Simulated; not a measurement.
# ThS (Fm-3m): phonon inputs changed

Aim: a phonon run on ThS (Fm-3m) at the usual settings, then tests of other inputs against it.

Main program and level: unnamed code; DFT PBEsol, scalar-relativistic, plane waves, PAW.

## (1) Set-up

It takes space group Fm-3m (No. 225, cubic). The conventional cell has a = 5.682 Å, b = 5.682 Å, c = 5.682 Å, α = 90.00°, β = 90.00°, γ = 90.00°. Nearest to Th lie 6 S at 2.84 Å. Nearest to S lie 6 Th at 2.84 Å. Farther neighbours and most contacts between anions are not listed.

## (2) Linear response at the zone centre

The zone centre comes first: it holds the modes that light can see, as far as symmetry allows. No field response is asked, since the mesh shows no gap.

Contents of input.yaml:

```yaml
crystal:
  lattice:
    - [0.0, 2.841, 2.841]
    - [2.841, 0.0, 2.841]
    - [2.841, 2.841, 0.0]
  atoms:
    - { symbol: Th, position: [0.0, 0.0, 0.0] }
    - { symbol: S, position: [0.5, 0.5, 0.5] }
kpoints:
  mp_grid: { grid: [12, 12, 12] }
hamiltonian:
  xc: pbesol
scf:
  occupations: { method: methfessel_paxton, width: 0.2 }
output:
  eigenvalues: true
phonons:
  method: dfpt
```

On the command line:

```
$ dft run input.yaml --threads 4 --pin off --max-ram 16384MiB --backend cpu --events-out ev --progress --plain --runs-dir out
```

Numbers of over 12 decimals in the logs are rounded to 6 here.

What it wrote:

```text
Engine: dft, aarch64-unknown-linux-gnu
Pseudopotentials: kind: paw
Pseudopotential: Th, paw, valence charge 12, recommended cutoff 420 eV (normal), Th.paw
Pseudopotential: S, paw, valence charge 6, recommended cutoff 420 eV (normal), S.paw
Functional definition: PBEsol
  exchange = pbesol_x
  correlation = pbesol_c
Crystal: 2 atoms, lattice volume = 45.861 Å³
Basis set: ecut = 420 eV, 893 PW (Γ), exchange–correlation on 54×54×54 points (8 copies of the dense FFT grid, shifted against one another)
Bands: 13, of which v1, the nominal top of the filled ones, is band 9 counted from 1 (8 counted from 0)
Symmetry: 48 space group operations
k-points: 163 of 1728 (irreducible under 8 space group operations, time reversal used)
Non-local potential: Th, projectors of the file, l = 0: 3, l = 1: 2, l = 2: 2, l = 3: 3
Non-local potential: S, projectors of the file, l = 0: 2, l = 1: 2, l = 2: 2
PAW form: soft (Blöchl's): semilocal exchange-correlation on the pseudo side does not see the compensation charge
PAW frozen core: Th, regenerated for the run's functional, and the local potential with it (the file was generated under x = pbe(κ = 0.804, μ = 0.219515), c = pbe(β = 0.066725))
PAW frozen core: S, regenerated for the run's functional, and the local potential with it (the file was generated under x = pbe(κ = 0.804, μ = 0.219515), c = pbe(β = 0.066725))
PAW one-centre angular grid: Th, 590 points (default); XC on 64 Gauss nodes
PAW one-centre angular grid: S, 110 points (default); XC on 64 Gauss nodes
Initial density: superposition of atomic densities (neutral atoms: chi_scale 0, normalization atom), corrected by the library's trained network
Initial wavefunctions: pseudopotential atomic-orbital guess
Functional: x = pbesol(κ = 0.804, μ = 0.123457), c = pbesol(β = 0.046)
SCF iter   1: F=—  HF=-13944.938519 eV  |F-HF|=—  |Δ(HF+E_count)|=         —  Δρ=3.48e-3  dr2=5.69e-3  ethr=1.77e-3  ⟨swp⟩=5.0  Hψ=23960  notcnv=0
automatic band count: the SCF goes on with 17 bands, as 13 were too few: they end inside the smearing window of the response
preconditioner: auto → Kerker (q_TF=auto, 2.335 Å⁻¹)  [metal: Δε(μ)=0.039 eV  Ē_g=12.567 eV  σ=0.200 eV  W_gap=0.16  n_scr=14 (ndim 8)  ℏωp=21.9 eV  f_vac=0.000  D(μ)=0.89/eV (n_scr^D=0)]
SCF iter   2: F=—  HF=-13944.937227 eV  |F-HF|=—  |Δ(HF+E_count)|=   1.29e-3  S|Δr|=    0.00e0  Δρ=1.89e-3  dr2=1.38e-3  ethr=3.16e-5  ⟨swp⟩=1.9  Hψ=5153  notcnv=0
SCF iter   3: F=—  HF=-13944.937137 eV  |F-HF|=—  |Δ(HF+E_count)|=   8.98e-5  S|Δr|=    0.00e0  Δρ=3.01e-4  dr2=3.58e-5  ethr=7.69e-6  ⟨swp⟩=2.4  Hψ=3555  notcnv=0
SCF iter   4: F=—  HF=-13944.937136 eV  |F-HF|=—  |Δ(HF+E_count)|=   1.50e-6  S|Δr|=    0.00e0  Δρ=1.13e-4  dr2=4.49e-6  ethr=1.99e-7  ⟨swp⟩=2.4  Hψ=3391  notcnv=0
SCF iter   5: F=—  HF=-13944.937135 eV  |F-HF|=—  |Δ(HF+E_count)|=   3.88e-7  S|Δr|=    0.00e0  Δρ=1.71e-5  dr2=1.34e-7  ethr=2.49e-8  ⟨swp⟩=2.1  Hψ=3437  notcnv=0
SCF iter   6: F=—  HF=-13944.937136 eV  |F-HF|=—  |Δ(HF+E_count)|=   3.21e-7  S|Δr|=    0.00e0  Δρ=4.35e-6  dr2=7.53e-9  ethr=7.42e-10  ⟨swp⟩=2.2  Hψ=3646  notcnv=0
SCF iter   7: F=—  HF=-13944.937136 eV  |F-HF|=—  |Δ(HF+E_count)|=   1.31e-9  S|Δr|=    0.00e0  Δρ=1.13e-6  dr2=2.61e-10  ethr=4.18e-11  ⟨swp⟩=2.1  Hψ=3772  notcnv=0
SCF iter   8: F=—  HF=-13944.937136 eV  |F-HF|=—  |Δ(HF+E_count)|=  2.36e-11  S|Δr|=    0.00e0  Δρ=2.35e-7  dr2=2.36e-11  ethr=1.45e-12  ⟨swp⟩=2.3  Hψ=3884  notcnv=0
SCF iter   9: F=-13944.937136 eV  HF=-13944.937136 eV  |F-HF|=1.82e-12  |Δ(HF+E_count)|=  1.09e-11  S|Δr|=    0.00e0  Δρ=3.31e-8  dr2=3.11e-13  ethr=1.00e-12  ⟨swp⟩=9.6  Hψ=12728  notcnv=0
SCF 1 converged in 9 iterations: F = -13944.937136 eV  dr2 = 3.11e-13
  greatest PAW one-centre occupation: 0.978 electrons in one spin orbital (limit 2), on the Th atom at site 0 (counted from 0), in its partial waves of l = 0
DFPT response loops at Γ: preconditioner auto → Kerker (q_TF=auto, 2.335 Å⁻¹) (partly filled bands, converged f_vac=0.000); β = 1.00, the filter's whole step (`scf.mixing.beta` (0.50) is not read by the response loops under this deck's `scf.mixing.preconditioner`; to damp them name `kerker` or `kerker_dos`, under which they read `scf.mixing.beta`, and type it under 1.00, their step now; both keys bind the ground state too); Broyden in place of MSR1
SCF converged after 9 iterations
Stability not checked: this state was not tested for a lower state beside it, because cold or Methfessel-Paxton smearing, or corrected tetrahedra, fill the levels in a way that the test cannot read (fill_not_monotonic; see scf.lower_state_search)
Free energy (F): -13944.937136 eV
Harris-Foulkes:  -13944.937136 eV  (|F-HF|=1.82e-12)
Internal energy: -13944.940322 eV  (E = F + TS)
E sigma→0 (E₀):  -13944.937932 eV
Entropy (-TS):   0.003186 eV (1.593 meV/atom)
Fermi energy:    14.952457 eV
--- Per-component energies (eV) ---
  E_band       = 21.827545
  E_kinetic    = 337.215359
  E_local      = -384.833842  (includes V_loc(G=0)·N_el)
  E_nonlocal   = 189.531754
  E_hartree    = 100.850015
  E_xc         = -484.256776
  E_vxc        = -268.167625  (∫ρ·V_xc dr)
  E_paw        = -12459.076910  (= ΣΔE_a)
  E_vpaw       = -53.618138  (= ΣTr[D̂ρ^β])
  E_aug_tail   = 0.000001  (compensation charges beyond the density's cutoff)
  E_ewald      = -1244.569201
  E_core_change = 0.199278  (= ΣΔE_core)
  E_smearing   = 0.003186  (= −TS)
  E_closure    = -0.000000  (closes the sum)
  Σ components = -13944.937136   (vs F -13944.937136, Δ=0.00e0)
--- Band table (eV; the first three rows and the last of 163) ---
  k-point 0: bands = [... 5 lower, 10.8903, 10.8903, 10.8903, 14.4430, 14.4430, 14.4430, 15.6700, 15.6700, ... 4 higher]
  k-point 1: bands = [... 5 lower, 10.6028, 10.7346, 10.7346, 14.3250, 14.5450, 14.5450, 15.8677, 15.8677, ... 4 higher]
  k-point 2: bands = [... 5 lower, 9.9453, 10.3673, 10.3673, 14.2220, 14.8299, 14.8299, 16.3003, 16.3003, ... 4 higher]
  k-point 162: bands = [... 5 lower, 9.2302, 10.9164, 10.9164, 14.5795, 14.5795, 16.7811, 16.7811, 16.8929, ... 4 higher]
--- Phonons (Γ-DFPT): 2 representative perturbations + reference, on 163 of 1728 k-points (Σ response iterations 6) ---
  k mesh reduced under 8 symmetry operations, with k and −k counted as one. Each operation leaves every solved perturbation unchanged. A smaller set is not used because it would not reduce the number of displacements times k-points to solve
  ASR residual: 1.030e-5 → 0.000e0 eV/Å²; symmetrization residual: 4.384e-7 eV/Å²
  ASR residual per site (eV/Å²): 1.70e-6 1.03e-5
  Γ frequencies (cm⁻¹): 0.00 0.00 0.00 284.49 284.49 284.49
  non-analytic LO–TO correction: not included (Born effective charges unavailable; polar crystals: no LO–TO splitting at Γ)
```

The job ended after 8.3 s (4 threads of Arm Neoverse V2, shared host; peak memory 0.68 GiB; 30 s of CPU time).

In the SCF lines HF is the Harris–Foulkes energy and dr2 the Hartree energy of the density residual, in eV; the loop may stop once dr2 is under the threshold and the program's other checks hold. Hψ counts applications of the Hamiltonian.

Numbers from this step:

```yaml
volume_per_atom: 22.93 Å³
gap_on_the_k_mesh: 0 eV
sum_rule_residual_before_enforcement: 1.03e-5 eV/Å²
point_group: m-3m
highest_optical_mode_at_the_zone_centre_no_lo_to_term: 284.5 cm⁻¹
lowest_optical_zone_centre_mode: 284.5 cm⁻¹
```

Patterns of degenerate modes are one choice out of their space. Modes at Γ, with each element's share of the kinetic energy:

| mode | frequency (cm⁻¹) | symmetry | Th % | S % |
| --- | --- | --- | --- | --- |
| 1 | 0.0 | acoustic | 88 | 12 |
| 2 | 0.0 | acoustic | 88 | 12 |
| 3 | 0.0 | acoustic | 88 | 12 |
| 4 | 284.5 | T1u | 12 | 88 |
| 5 | 284.5 | T1u | 12 | 88 |
| 6 | 284.5 | T1u | 12 | 88 |

Displacements in mode 6 (284.5 cm⁻¹), the largest set to 1:
```
Th1  0.00  0.00 -0.14
S2   0.00  0.00  1.00
```

Before it was imposed, the acoustic sum rule was missed by 1.0e-5 eV/Å². Small misses are needed for a sound result but don't prove that mesh and cutoff are converged. The lowest optical mode is real, 284 cm⁻¹.

## (3) The dispersion

Stability and thermal properties need the whole zone. Linear response on a 4×4×4 q mesh gives force constants as far as a supercell of that size would.

Changes to input.yaml since step 2:

```diff
@@ -18 +18,8 @@
   method: dfpt
+  qmesh: [4, 4, 4]
+  temperatures: { t_max: 400, t_step: 50 }
+  qpath:
+    path:
+      - [[0.0, 0.0, 0.0], [0.5, 0.0, 0.5], [0.625, 0.25, 0.625]]
+      - [[0.375, 0.375, 0.75], [0.0, 0.0, 0.0], [0.5, 0.5, 0.5], [0.5, 0.25, 0.75], [0.5, 0.0, 0.5]]
+    npoints: 10
```

What it wrote:

```text
[...]
Crystal: 2 atoms, lattice volume = 45.861 Å³
Basis set: ecut = 420 eV, 893 PW (Γ), exchange–correlation on 54×54×54 points (8 copies of the dense FFT grid, shifted against one another)
Bands: 13, of which v1, the nominal top of the filled ones, is band 9 counted from 1 (8 counted from 0)
Symmetry: 48 space group operations
k-points: 72 of 1728
[...]
SCF iter   1: F=—  HF=-13944.938556 eV  |F-HF|=—  |Δ(HF+E_count)|=         —  Δρ=3.47e-3  dr2=5.68e-3  ethr=1.77e-3  ⟨swp⟩=5.0  Hψ=10570  notcnv=0
[...]
SCF iter   9: F=-13944.937136 eV  HF=-13944.937136 eV  |F-HF|=0.00e0  |Δ(HF+E_count)|=  3.64e-12  S|Δr|=    0.00e0  Δρ=3.55e-8  dr2=3.49e-13  ethr=1.00e-12  ⟨swp⟩=9.5  Hψ=5633  notcnv=0
SCF 1 converged in 9 iterations: F = -13944.937136 eV  dr2 = 3.49e-13
[...]
iter 1 solved again at ethr=2.58e-7 eV; its pass at ethr=3.10e-3 eV (dr2=4.64e-5 eV) is discarded
SCF iter   1: F=—  HF=-13944.937133 eV  |F-HF|=—  |Δ(HF+E_count)|=         —  Δρ=2.43e-7  dr2=2.07e-11  ethr=2.58e-7  ⟨swp⟩=3.0  Hψ=8086  notcnv=0
eigensolver tolerance schedule: the retry pair's looser diagonalisation over-reported the residual by 2243234.43 of it (diagonalisation noise at an unbounded share of the residual, at the tolerance the schedule requests for it); recorded, not acted on — ethr = c·dr2/N_el stays at c = 1.0e-1
[...]
SCF iter   2: F=—  HF=-13944.937136 eV  |F-HF|=—  |Δ(HF+E_count)|=   2.27e-6  S|Δr|=    0.00e0  Δρ=1.10e-7  dr2=5.92e-12  ethr=1.00e-12  ⟨swp⟩=2.0  Hψ=4057  notcnv=0
SCF iter   3: F=-13944.937136 eV  HF=-13944.937136 eV  |F-HF|=5.46e-12  |Δ(HF+E_count)|=  1.09e-11  S|Δr|=    0.00e0  Δρ=7.02e-8  dr2=2.15e-12  ethr=1.00e-12  ⟨swp⟩=1.0  Hψ=2160  notcnv=0
SCF 2 converged in 3 iterations: F = -13944.937136 eV  dr2 = 2.15e-12
phonons: the bands overlap, so this run is a metal and interpolates without the dipole-dipole term. If the crystal is really an insulator or semiconductor, its LO-TO splitting is missing
NSCF: frozen V_eff on 72 k-points
[...]
DFPT response loops at q = (0, 0, 0) (fractional): preconditioner auto → Kerker (q_TF=auto, 2.335 Å⁻¹) (partly filled bands, converged f_vac=0.000); β = 1.00, the filter's whole step (`scf.mixing.beta` (0.50) is not read by the response loops under this deck's `scf.mixing.preconditioner`; to damp them name `kerker` or `kerker_dos`, under which they read `scf.mixing.beta`, and type it under 1.00, their step now; both keys bind the ground state too); Broyden in place of MSR1
[...]
SCF converged after 9 iterations
[...]
Free energy (F): -13944.937136 eV
[...]
Internal energy: -13944.940322 eV  (E = F + TS)
E sigma→0 (E₀):  -13944.937932 eV
Entropy (-TS):   0.003186 eV (1.593 meV/atom)
Fermi energy:    14.952457 eV
[...]
--- Band table (eV; the first three rows and the last of 72) ---
  k-point 0: bands = [... 5 lower, 10.8903, 10.8903, 10.8903, 14.4430, 14.4430, 14.4430, 15.6700, 15.6700, ... 4 higher]
  k-point 1: bands = [... 5 lower, 10.6028, 10.7346, 10.7346, 14.3250, 14.5450, 14.5450, 15.8677, 15.8677, ... 4 higher]
  k-point 2: bands = [... 5 lower, 9.9453, 10.3673, 10.3673, 14.2220, 14.8299, 14.8299, 16.3003, 16.3003, ... 4 higher]
  k-point 71: bands = [... 5 lower, 9.2302, 10.9164, 10.9164, 14.5795, 14.5795, 16.7811, 16.7811, 16.8929, ... 4 higher]
--- Phonons (Γ-DFPT): 2 representative perturbations + reference (Σ response iterations 6) ---
  ASR residual: 1.241e-5 → 0.000e0 eV/Å²; symmetrization residual: 1.194e-6 eV/Å²
  ASR residual per site (eV/Å²): 3.31e-6 1.24e-5
  Γ frequencies (cm⁻¹): 0.00 0.00 0.00 284.49 284.49 284.49
--- Phonons (arbitrary-q DFPT): 8 irreducible q on the 4×4×4 mesh ---
  q = [0.0000, 0.0000, 0.0000] (star 1, of the zone-centre solve; hermiticity 2.85e-7, symmetrization 2.39e-13): -0.00 0.00 0.00 284.49 284.49 284.49
  q = [0.0000, 0.0000, 0.2500] (star 8, 2 solved perturbations on 936 of 1728 k-point pairs; hermiticity 2.18e-7, symmetrization 1.86e-13): 71.46 71.46 83.82 293.72 293.72 300.36
[...]
q = [0.0000, 0.2500, 0.2500] (star 6, 4 solved perturbations in 1608 linear systems a pass and spin channel, the states on 510 of 1728 k-point pairs; hermiticity 1.51e-7, symmetrization 5.53e-14): 48.01 48.01 103.06 281.61 281.61 310.63
[...]
sum rule: each row above includes the acoustic sum rule's correction from the zone centre's row sums; it moved no ω² by more than (0.32 cm⁻¹)²
  mesh force constants: q→R imaginary residual 5.61e-18; ASR residual 1.241e-5 → 0.000e0 eV/Å²; symmetrization residual 7.105e-15 eV/Å²
  interpolated dispersion: 62 rows × 6 modes
  density of states and harmonic sums: on the 20×20×20 q-mesh, interpolated from the force constants of a 4×4×4 supercell (no non-analytic term)
  largest difference from the sums on the solved wave vectors: F 3.98e-3 eV, S 1.40e-5 and C_V 4.01e-6 eV/K
  zero-point energy: 0.070402 eV/cell   skipped modes (ω ≤ 0): 3   left out of the sums: 6.25e-5 of the cell's modes: C_V's classical limit lies that fraction below 3 k_B per atom; for a crystal, a wire or a layer, F and S can be off by more, and a phonons.interpolated_qmesh denser along its periods is the remedy for the sampling
```

The job ended after 3.8 min (4 threads; peak memory 3.3 GiB).

This step gave:

* sum-rule residual before enforcement: 1.24e-5 eV/Å²
* lowest frequency on the path: 0 cm⁻¹
* highest frequency on the path or at a solved wavevector: 310.6 cm⁻¹
* mean frequency: 189.3 cm⁻¹
* Debye temperature (second moment): 404 K
* logarithmic mean frequency: 154.5 cm⁻¹
* lowest mode on the q mesh (acoustic modes at Γ apart): 48.01 cm⁻¹
* zero-point energy per atom: 35.2 meV
* heat capacity at 300 K: 22.88 J/(mol atoms K)
* vibrational entropy at 300 K: 33.49 J/(mol atoms K)
* edges of the widest gap between branches, on path and mesh: 111.4, 281.6 cm⁻¹

Frequencies (cm⁻¹) solved at each irreducible wavevector; negative means imaginary. Frequencies by wavevector, by row:

| q in reciprocal lattice units | star | mode 1 | mode 2 | mode 3 | mode 4 | mode 5 | mode 6 |
| --- | --- | --- | --- | --- | --- | --- | --- |
| 0 0 0 | 1 | 0 | 0 | 0 | 284.5 | 284.5 | 284.5 |
| 0 0 0.25 | 8 | 71.5 | 71.5 | 83.8 | 293.7 | 293.7 | 300.4 |
| 0 0 -0.5 | 4 | 100.5 | 100.5 | 111.4 | 302.9 | 302.9 | 306.8 |
| 0 0.25 0.25 | 6 | 48 | 48 | 103.1 | 281.6 | 281.6 | 310.6 |
| 0 0.25 -0.5 | 24 | 85.9 | 86.3 | 93.8 | 293.5 | 295.5 | 299.2 |
| 0 0.25 -0.25 | 12 | 59.9 | 98.7 | 106 | 281.7 | 303.4 | 308.4 |
| 0 -0.5 -0.5 | 3 | 70.3 | 70.3 | 71.3 | 283.3 | 283.3 | 287.3 |
| 0.25 -0.5 -0.25 | 6 | 70.7 | 70.7 | 102.7 | 282.5 | 282.5 | 310.4 |

Symmetry leaves 8 wavevectors to solve. The lowest mode among them, the acoustic zeros apart, lies at q = (0, 0.25, 0.25) and is real, 48.0 cm⁻¹.

[end of part 1 of 2]

[Logs are printed without paths, hosts, clocks, repeated set-up lines and the standing remarks that a program may print on its own settings, such as how far it seeks lower states.]

[Hosts, paths, dates, database ids (printed as entryN), source tags and the programs' standing remarks are cut or masked in the printed files.]
